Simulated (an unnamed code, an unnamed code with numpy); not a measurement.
## GaN: Seebeck coefficient, 900 K against p-type doping, fitted and tested on a withheld row

System: GaN, 1 Ga and 1 N in the cell, space group F-43m. Cell as run: a = 3.150, b = 3.150, c = 3.150 Å, angles 60.0, 60.0, 60.0°, 2 atoms. From the study “GaN: band edges, effective masses and transport”.

Method: DFT LDA, scalar-relativistic, plane waves, PAW; PAW set soft_1 (unnamed code). Settings shared by all rows: cutoff 420 eV. The valence top is 3-fold degenerate, so holes have several branches whose masses depend on direction. Spin–orbit coupling, left out here, would split a branch off, which lowers the hole density of states and the p-type Seebeck coefficient. Semilocal functionals usually give gaps that are too small, and light masses that are too light along with them. Spin–orbit coupling is left out, which can shift and split bands of the heavier elements.

Boltzmann transport in rigid bands with a constant relaxation time, without phonon drag. Mean of the diagonal.

Results; the value marked ? is withheld:

| p-type doping (cm⁻³) | Seebeck coefficient, 900 K (μV/K) |
| --- | --- |
| 1.000e17 | ? |
| 1.000e18 | 770.0 |
| 3.000e18 | 675.4 |
| 1.000e19 | 571.7 |
| 3.000e19 | 477.2 |
| 1.000e20 | 374.2 |
| 3.000e20 | 281.6 |
| 1.000e21 | 185.3 |

Q: Choose a law, fit it, and give the withheld Seebeck coefficient, 900 K (p-type doping = 1.000e17 cm⁻³).

**Law.** For a non-degenerate semiconductor the Seebeck coefficient moves by (k/e) ln 10 = 198 μV/K for each decade of carriers, a straight line in log10 n. Only rows with |S| over 200 μV/K (a picked bound, near the onset of degeneracy) and past any maximum of |S| are used. In symbols, S = c0 + c1 log10 n, with Seebeck coefficient, 900 K in μV/K.

**Fit.** Least squares on 6 rows: the means are 19.2385 for log10 n and 525.017 for the value; the sums about the means are Sxx = 4.34129 and Sxy = -856.785. So c1 = Sxy/Sxx = -197.357 and c0 = 525.017 − c1 × 19.2385 = 4321.87.

```csv
p-type doping (cm⁻³),log10 n,computed,fit,computed − fit
1.000e18,18,770.0,769.44,0.56
3.000e18,18.477,675.4,675.30,0.10
1.000e19,19,571.7,572.09,-0.39
3.000e19,19.477,477.2,477.95,-0.75
1.000e20,20,374.2,374.73,-0.53
3.000e20,20.477,281.6,280.59,1.01
```

The slope is -197 μV/K a decade, 99 % of the non-degenerate 198.

**Prediction.** At p-type doping = 1.000e17 cm⁻³, log10 n = 17, so the law predicts 966.80 μV/K. The computed value is 968.4 μV/K, 1.60 above the prediction (0.2 % of it). The row lies beyond the fitted rows, so this is an extrapolation. The miss is 2.6 times the rms residual of the fit, 0.62.

Measured cost of this study's runs, whether or not they are used above (unnamed code, LDA, GaN, 2 atoms, cutoff 420 eV), all on 4 threads of Arm Neoverse V1, shared host:

| run | k-mesh | dense mesh | runs | wall time |
| --- | --- | --- | --- | --- |
| SCF | 8×8×8 | – | 1 | 1.1 s |
| cell relaxation | 10×10×10 | – | 2 | 1.2 to 3.9 s each |
| SCF, dense-mesh levels and bands, from a saved state | 10×10×10 | 20×20×20 | 1 | 2.4 s |
| SCF and states at listed k-points, from a saved state | 10×10×10 | – | 1 | 1.4 s |

Each time is that of one step. Some steps read the files of earlier runs, which need not all be listed here.

[Launcher and loader lines and one remark on files are left out of these logs.]

[Logs are printed without paths, hosts, clocks, repeated set-up lines and the standing remarks that a program may print on its own settings, such as how far it seeks lower states.]

[Hosts, paths, dates, database ids (printed as entryN), source tags and the programs' standing remarks are cut or masked in the printed files.]
